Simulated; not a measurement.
# Mn3Si (Fm-3m): electron–phonon coupling and resistivity

Wanted: the electron–phonon coupling λ, α²F(ω) and the phonon-limited resistivity of Mn3Si (Fm-3m), on meshes from cheap to dear.

Calculated with an electronic-structure code; DFT PBEsol, scalar-relativistic, plane waves, PAW; PAW set soft_1.

Experimental background.

For Mn3Si (arc-melted annealed polycrystal), “Stability of antiferromagnetism at high magnetic fields in Mn3Si” (2001, arxiv:cond-mat/0111048) gives, by specific heat: Sommerfeld coefficient γ (linear specific heat coefficient for T to 0, antiferromagnetic state) 69 mJ/(mol K²).

### Step 1. The starting structure

The structure is cubic, space group Fm-3m (No. 225). The conventional cell has a = 5.722 Å, b = 5.722 Å, c = 5.722 Å, α = 90.00°, β = 90.00°, γ = 90.00°. Mn has 8 Mn at 2.48 Å and 6 Si at 2.86 Å nearest. Nearest to Mn lie 4 Si at 2.48 Å and 4 Mn at 2.48 Å. Nearest to Si lie 14 Mn at 2.48 to 2.86 Å. Farther neighbours are not listed.

Structure file:

```cif
data_structure
_symmetry_space_group_name_H-M 'P 1'
_symmetry_Int_Tables_number 1
_cell_length_a 4.0461
_cell_length_b 4.0461
_cell_length_c 4.0461
_cell_angle_alpha 60.000
_cell_angle_beta 60.000
_cell_angle_gamma 60.000
_cell_volume 46.84
loop_
_atom_site_label
_atom_site_type_symbol
_atom_site_fract_x
_atom_site_fract_y
_atom_site_fract_z
_atom_site_occupancy
Mn1 Mn 0.50000 0.50000 0.50000 1
Mn2 Mn 0.25000 0.25000 0.25000 1
Mn3 Mn 0.75000 0.75000 0.75000 1
Si4 Si 0.00000 0.00000 0.00000 1
```

### Step 2. Rough relaxation

The start is far from rest, so a relaxation with loose thresholds does the first part.

The input, input.yaml:

```yaml
crystal:
  lattice:
    - [0.0, 2.861, 2.861]
    - [2.861, 0.0, 2.861]
    - [2.861, 2.861, 0.0]
  atoms:
    - { symbol: Mn, position: [0.5, 0.5, 0.5], spin: -2.8 }
    - { symbol: Mn, position: [0.25, 0.25, 0.25], spin: 0.88 }
    - { symbol: Mn, position: [0.75, 0.75, 0.75], spin: 0.88 }
    - { symbol: Si, position: [0.0, 0.0, 0.0] }
kpoints:
  mp_grid: { grid: [6, 6, 6] }
hamiltonian:
  xc: pbesol
  pseudopotentials: { kind: paw, paw: { folder: soft_1 }, xc_functional: pbe }
scf:
  occupations: { method: gaussian, width: 0.1 }
output:
  forces: true
  stress: true
  eigenvalues: true
  populations: true
magnetization:
  spin_polarized: true
relax:
  adjacent_minimum: "off"
  f_tol: 0.05
  max_steps: 80
  cell: { stress_tol: 0.5 }
```

The run is started by

```console
dft run input.yaml --threads 16 --pin off --max-ram 92160MiB --backend cuda --events-out ev --progress --plain --runs-dir out --max-vram 78GiB
```

Numbers of over 12 decimals in the logs are rounded to 6 here.

What it wrote:

```text
The last accepted step is kept in <dir> (removed where the run ends without a failure and the disk answers)
Engine: dft, aarch64-unknown-linux-gnu
Pseudopotentials: kind: paw
Pseudopotential: Mn, paw, valence charge 15, recommended cutoff 420 eV (normal), soft_1/Mn.paw
Pseudopotential: Si, paw, valence charge 4, recommended cutoff 420 eV (normal), soft_1/Si.paw
Functional definition: PBEsol
  exchange = pbesol_x
  correlation = pbesol_c
[...]
Crystal: 4 atoms, lattice volume = 46.836 Å³
Basis set: ecut = 420 eV, 941 PW (Γ), exchange–correlation on 60×60×60 points (8 copies of the dense FFT grid, shifted against one another)
Bands: 33, of which v1, the nominal top of the filled ones, is band 25 counted from 1 (24 counted from 0)
Symmetry: 48 space group operations
Space group: Fm-3m (ITA 225), of the structure as read, at distance tolerance 3.6e-5 Å
Magnetic group: BNS 225.116 (UNI 1618), of the structure as read, at distance tolerance 3.6e-5 Å
k-points: 16 of 216
Non-local potential: Mn, projectors of the file, l = 0: 3, l = 1: 2, l = 2: 3, l = 3: 1
Non-local potential: Si, projectors of the file, l = 0: 2, l = 1: 2, l = 2: 1
PAW form: soft (Blöchl's): semilocal exchange-correlation on the pseudo side does not see the compensation charge
PAW frozen core: Mn, regenerated for the run's functional, and the local potential with it (the file was generated under x = pbe(κ = 0.804, μ = 0.219515), c = pbe(β = 0.066725))
PAW frozen core: Si, regenerated for the run's functional, and the local potential with it (the file was generated under x = pbe(κ = 0.804, μ = 0.219515), c = pbe(β = 0.066725))
PAW one-centre angular grid: Mn, 590 points (default); XC on 64 Gauss nodes
PAW one-centre angular grid: Si, 110 points (default); XC on 64 Gauss nodes
Initial density: superposition of atomic densities (chi_scale 0.1, normalization cell)
Starting moments: Σ|m| = 4.56 μB on 3 of 4 sites
Initial wavefunctions: pseudopotential atomic-orbital guess
[...]
Functional: x = pbesol(κ = 0.804, μ = 0.123457), c = pbesol(β = 0.046)
SCF iter   1: F=—  HF=-12228.825416 eV  |F-HF|=—  |Δ(HF+E_count)|=         —  Δρ=5.80e-2 (↑5.80e-2 ↓4.99e-2)  dr2=3.69e0  dr2_m=1.23e-1  M=-1.072 μB ∫|m|=4.124 μB  β_m=0.30  ethr=3.10e-3  ⟨swp⟩=5.3  Hψ=3819  notcnv=0
Mixer restart at iter 1: flushing history
preconditioner: auto → Kerker (q_TF=auto, 2.749 Å⁻¹)  [metal: Δε(μ)=0.020 eV  Ē_g=6.035 eV  σ=0.100 eV  W_gap=0.11  n_scr=14 (ndim 8)  ℏωp=27.1 eV  f_vac=0.000  D(μ)=2.55/eV (n_scr^D=26)]
spin=Collinear: Kerker preconditioning applied to the charge; magnetization (m = ρ↑ − ρ↓) channel mixes plain (no charge-response kernel on spin).
SCF iter   2: F=—  HF=-12227.007412 eV  |F-HF|=—  |Δ(HF+E_count)|=    1.82e0  Δρ=2.47e-2 (↑2.47e-2 ↓1.76e-2)  dr2=4.43e-1  dr2_m=5.21e-2  M=-1.047 μB ∫|m|=4.249 μB  β_m=0.36  ethr=3.10e-3  ⟨swp⟩=2.2  Hψ=1873  notcnv=0  defer=70
[...]
SCF iter   4: F=—  HF=-12228.939486 eV  |F-HF|=—  |Δ(HF+E_count)|=         —  Δρ=1.33e-2 (↑1.33e-2 ↓9.48e-3)  dr2=2.22e-1  dr2_m=6.88e-3  M=-1.024 μB ∫|m|=4.392 μB  β_m=0.68  ethr=4.77e-4  ⟨swp⟩=2.0  Hψ=1735  notcnv=0  defer=70
Mixer restart at iter 4: flushing history
SCF iter   5: F=—  HF=-12229.089502 eV  |F-HF|=—  |Δ(HF+E_count)|=   1.50e-1  Δρ=5.44e-3 (↑5.22e-3 ↓5.44e-3)  dr2=3.70e-2  dr2_m=9.49e-4  M=-1.028 μB ∫|m|=4.388 μB  β_m=0.62  ethr=4.52e-4  ⟨swp⟩=2.0  Hψ=1977  notcnv=0  defer=70
[...]
SCF iter  15: F=-12229.068266 eV  HF=-12229.068266 eV  |F-HF|=4.55e-11  |Δ(HF+E_count)|=  3.69e-10  Δρ=1.91e-7 (↑1.91e-7 ↓1.71e-7)  dr2=6.47e-11  dr2_m=3.29e-13  M=-1.025 μB ∫|m|=4.440 μB  ethr=7.87e-12  ⟨swp⟩=6.6  Hψ=3536  notcnv=0
SCF 1 converged in 15 iterations: F = -12229.068266 eV  dr2 = 6.47e-11
  greatest PAW one-centre occupation: 1.000 electrons in one spin orbital (limit 2), on the Mn atom at site 0 (counted from 0), in its partial waves of l = 0
relax step   1: F+E_penalty+E_count = -12229.06826607 eV  Δ(F+E_penalty+E_count) = +0.000e0 eV  max|allowed force component| = 9.252e-18 eV/Å  Δτ_max = 0.0000 Å  P = -15.913 GPa  Ω = 46.836 Å³  (15 SCF iters, dr2 threshold 1.00e-7 eV, accepted)
[...]
Crystal: 4 atoms, lattice volume = 44.329 Å³
[...]
SCF 2 converged in 9 iterations: F = -12229.248860 eV  dr2 = 1.38e-7
relax step   2: F+E_penalty+E_count = -12229.24886041 eV  Δ(F+E_penalty+E_count) = -1.806e-1 eV  max|allowed force component| = 4.973e-17 eV/Å  Δτ_max = 0.0000 Å  P = -6.134 GPa  Ω = 44.329 Å³  energy of the carried Pulay correction = +4.327e-3 eV  (9 SCF iters, dr2 threshold 4.00e-7 eV, accepted)
[...]
SCF 3 converged in 9 iterations: F = -12229.274949 eV  dr2 = 1.08e-7
[...]
relax step   3: F+E_penalty+E_count = -12229.27494858 eV  Δ(F+E_penalty+E_count) = -2.609e-2 eV  max|allowed force component| = 6.476e-17 eV/Å  Δτ_max = 0.0000 Å  P = +1.164 GPa  Ω = 42.889 Å³  energy of the carried Pulay correction = +6.920e-3 eV  (9 SCF iters, dr2 threshold 4.00e-7 eV, accepted)
[...]
relax step   4: F+E_penalty+E_count = -12229.27529782 eV  Δ(F+E_penalty+E_count) = -3.492e-4 eV  max|allowed force component| = 7.806e-17 eV/Å  Δτ_max = 0.0000 Å  P = -0.072 GPa  Ω = 43.112 Å³  energy of the carried Pulay correction = +6.512e-3 eV  (10 SCF iters, dr2 threshold 4.00e-7 eV, accepted)
[...]
SCF 5 converged in 9 iterations: F = -12229.268899 eV  dr2 = 5.99e-10
relax step   5: F+E_penalty+E_count = -12229.26889933 eV  Δ(F+E_penalty+E_count) = +6.398e-3 eV  max|allowed force component| = 8.674e-17 eV/Å  Δτ_max = 0.0000 Å  P = -0.100 GPa  Ω = 43.112 Å³  stress off target by 9.99e-2 GPa  SCF on the basis re-selected at this cell (its energy is not comparable with the rows above)  (9 SCF iters)
[...]
SCF converged after 9 iterations
Magnetization: -1.0626 μB (23.9687 up, 25.0313 down)
Absolute magnetization: 3.5329 μB (∫|ρ↑−ρ↓|, with the PAW one-centre terms)
Spin contamination: 0.9849 ħ² per cell (⟨S²⟩ above its minimum at these occupations)
Per-site moments (μB) at R_I (Å): [(-2.138352, 0.994211), (0.575719, 0.994211), (0.575719, 0.994211), (-0.028871, 0.994211)]
Free energy (F): -12229.268899 eV
Harris-Foulkes:  -12229.268899 eV  (|F-HF|=5.44e-10)
Internal energy: -12229.249502 eV  (E = F + TS)
E sigma→0 (E₀):  -12229.259201 eV
Entropy (-TS):   -0.019397 eV (-4.849 meV/atom)
Fermi energy:    18.633792 eV
--- Per-component energies (eV) ---
  E_band       = -492.990371
  E_kinetic    = 1014.432001
  E_local      = -6173.105391  (includes V_loc(G=0)·N_el)
  E_nonlocal   = 1393.404171
  E_hartree    = 2396.354557
  E_xc         = -389.983183
  E_vxc        = -477.140827  (∫ρ·V_xc dr)
  E_paw        = -4386.904922  (= ΣΔE_a)
  E_vpaw       = -1043.291097  (= ΣTr[D̂ρ^β])
  E_aug_tail   = 0.000315  (compensation charges beyond the density's cutoff)
  E_ewald      = -6083.987562
  E_core_change = 0.540512  (= ΣΔE_core)
  E_smearing   = -0.019397  (= −TS)
  E_closure    = -0.000000  (closes the sum)
  Σ components = -12229.268899   (vs F -12229.268899, Δ=0.00e0)
--- Forces (eV/Å), atoms counted from 1 ---
  atom   1  Mn     0.00000000    -0.00000000     0.00000000
  atom   2  Mn    -0.00000000    -0.00000000    -0.00000000
  atom   3  Mn     0.00000000     0.00000000     0.00000000
  atom   4  Si    -0.00000000     0.00000000    -0.00000000
  max |Σ_I F_I| component: 1.39e-17 eV/Å
--- Stress (GPa, compression-positive) ---
       -0.099918       0.000000       0.000000
        0.000000      -0.099918       0.000000
        0.000000       0.000000      -0.099918
  P = ⅓ Tr σ = -0.0999 GPa (-0.999 kbar)
--- Band table (eV; the first three rows and the last of 32) ---
  k-point 0 ↑: bands = [... 21 lower, 18.8611, 18.8611, 18.8611, 19.6526, 19.6526, 20.4094, 20.4094, 23.2418, ... 4 higher]
  k-point 1 ↑: bands = [... 21 lower, 18.3190, 18.4885, 18.4885, 19.7726, 19.7726, 20.3296, 20.3296, 22.6800, ... 4 higher]
  k-point 2 ↑: bands = [... 21 lower, 17.8510, 17.8510, 17.9432, 19.7316, 19.7316, 20.2758, 20.2758, 20.9625, ... 4 higher]
  k-point 15 ↓: bands = [... 21 lower, 17.2506, 17.6981, 18.1546, 18.3677, 18.7923, 19.0149, 19.2992, 20.1497, ... 4 higher]
--- Relaxed structure (4 steps of the walk, 4 accepted, 1 SCFs on fresh bases) ---
  F+E_penalty+E_count = -12229.26889933 eV   max|allowed force component| = 8.674e-17 eV/Å   (the final SCF, on the basis selected at the relaxed cell)
  cell:  # Å, volume = 43.1124 Å³
    - [0, 2.783070, 2.783070]
    - [2.783070, 0, 2.783070]
    - [2.783070, 2.783070, 0]
  atoms:
    - { symbol: Mn, position: [0.500000, 0.500000, 0.500000] }
    - { symbol: Mn, position: [0.250000, 0.250000, 0.250000] }
    - { symbol: Mn, position: [0.75, 0.75, 0.75] }
    - { symbol: Si, position: [0, 0, 0] }
--- Löwdin populations: 4 sites ---
  site symbol       q [e]    m [muB]
     0     Mn     14.4998    -2.3075
     1     Mn     14.6947     0.6415
     2     Mn     14.6947     0.6415
     3     Si      4.5141    -0.0501
  spilling = 0.012176 (of n_electrons = 49.000000)
```

Run time: 3.7 s. Hardware: 1 × NVIDIA GB200 with 16 threads of Arm Neoverse V2, shared host; peak memory 1.1 GiB; 19 s of CPU time.

Relaxation path:

```csv
step,energy less that of the first step (eV),largest force component (eV/Å),pressure (GPa),volume (Å³)
1,0.0000,0.0000,-15.91,46.84
2,-0.1806,0.0000,-6.13,44.33
3,-0.2067,0.0000,1.16,42.89
4,-0.2070,0.0000,-0.07,43.11
5,-0.2006,0.0000,-0.10,43.11
```

The log counts 1 steps on a newly chosen plane-wave basis, not all of them marked here; energy and pressure can jump at such steps.

Forces are held to the 48 operations that the run works with; a distortion that breaks them can't arise in this run.

```csv
"conventional cell, symmetrised",before,after,change
a (Å),5.722,5.566,-2.7 %
b (Å),5.722,5.566,-2.7 %
c (Å),5.722,5.566,-2.7 %
volume (Å³/atom),11.71,10.78,-8.0 %
```

The relaxed structure:

```xyz
4
Lattice="0.0000 2.7831 2.7831 2.7831 0.0000 2.7831 2.7831 2.7831 0.0000" Properties=species:S:1:pos:R:3 pbc="T T T"
Mn    2.7831    2.7831    2.7831
Mn    1.3915    1.3915    1.3915
Mn    4.1746    4.1746    4.1746
Si    0.0000    0.0000    0.0000
```

This step gave:

```
magnetization          : -1.063 μB
absolute magnetization : 3.533 μB
site moments           : -2.138, 0.5757, 0.5757, -0.02887 μB
pressure               : -0.09992 GPa
volume per atom        : 10.78 Å³/atom
metallic on mesh       : yes
gap on the k-mesh      : 0 eV
```

The largest force is now zero by symmetry and the largest stress component 0.100 GPa.

### Step 3. Relaxing cell and atoms

The structure is brought to rest under this functional.

input.yaml, the sections that differ from step 2:

```yaml
crystal:
  lattice:
    - [0.0, 2.7830699771, 2.7830699771]
    - [2.7830699771, 0.0, 2.7830699771]
    - [2.7830699771, 2.7830699771, 0.0]
  atoms:
    - { symbol: Mn, position: [0.5, 0.5, 0.5], spin: -2.35 }
    - { symbol: Mn, position: [0.25, 0.25, 0.25], spin: 0.63 }
    - { symbol: Mn, position: [0.75, 0.75, 0.75], spin: 0.63 }
    - { symbol: Si, position: [0.0, 0.0, 0.0] }
kpoints:
  mp_grid: { grid: [10, 10, 10] }
relax:
  adjacent_minimum: "off"
  f_tol: 0.005
  max_steps: 80
  cell: { stress_tol: 0.05 }
# hamiltonian, scf, output, magnetization: as in step 2
```

What it wrote:

```text
[the first part of the log is left out]
  atom   1  Mn     0.00000000     0.00000000    -0.00000000
  atom   2  Mn    -0.00000000    -0.00000000    -0.00000000
  atom   3  Mn     0.00000000     0.00000000     0.00000000
  atom   4  Si     0.00000000    -0.00000000    -0.00000000
  max |Σ_I F_I| component: 2.31e-17 eV/Å
--- Stress (GPa, compression-positive) ---
        0.002397       0.000000       0.000000
        0.000000       0.002397       0.000000
        0.000000       0.000000       0.002397
  P = ⅓ Tr σ = 0.0024 GPa (0.024 kbar)
[...]
cell:  # Å, volume = 43.0874 Å³
    - [0, 2.782532, 2.782532]
    - [2.782532, 0, 2.782532]
    - [2.782532, 2.782532, 0]
  atoms:
    - { symbol: Mn, position: [0.5, 0.5, 0.5] }
    - { symbol: Mn, position: [0.25, 0.25, 0.25] }
    - { symbol: Mn, position: [0.750000, 0.750000, 0.750000] }
    - { symbol: Si, position: [0, 0, 0] }
--- Löwdin populations: 4 sites ---
  site symbol       q [e]    m [muB]
     0     Mn     14.5015    -2.3095
     1     Mn     14.6952     0.6306
     2     Mn     14.6952     0.6306
     3     Si      4.5126    -0.0483
  spilling = 0.012155 (of n_electrons = 49.000000)
```

The job ended after 3.7 s (1 × NVIDIA GB200 with 16 threads; peak memory 1.1 GiB; 15 s of CPU time).

Little changed from the start: no atom moved by 0.005 Å and no cell edge by 0.1 %.

Numbers from this step:

- magnetization: -1.084 μB
- absolute magnetization: 3.511 μB
- site moments: -2.140, 0.5656, 0.5656, -0.02862 μB
- pressure: 0.002397 GPa
- volume per atom: 10.77 Å³/atom

The largest force is now zero by symmetry and the largest stress component 0.0024 GPa, small enough for phonons.

(Part 1 of 3 ends here.)

[Logs are printed without paths, hosts, clocks, repeated set-up lines and the standing remarks that a program may print on its own settings, such as how far it seeks lower states.]

[Hosts, paths, dates, database ids (printed as entryN), source tags and the programs' standing remarks are cut or masked in the printed files.]
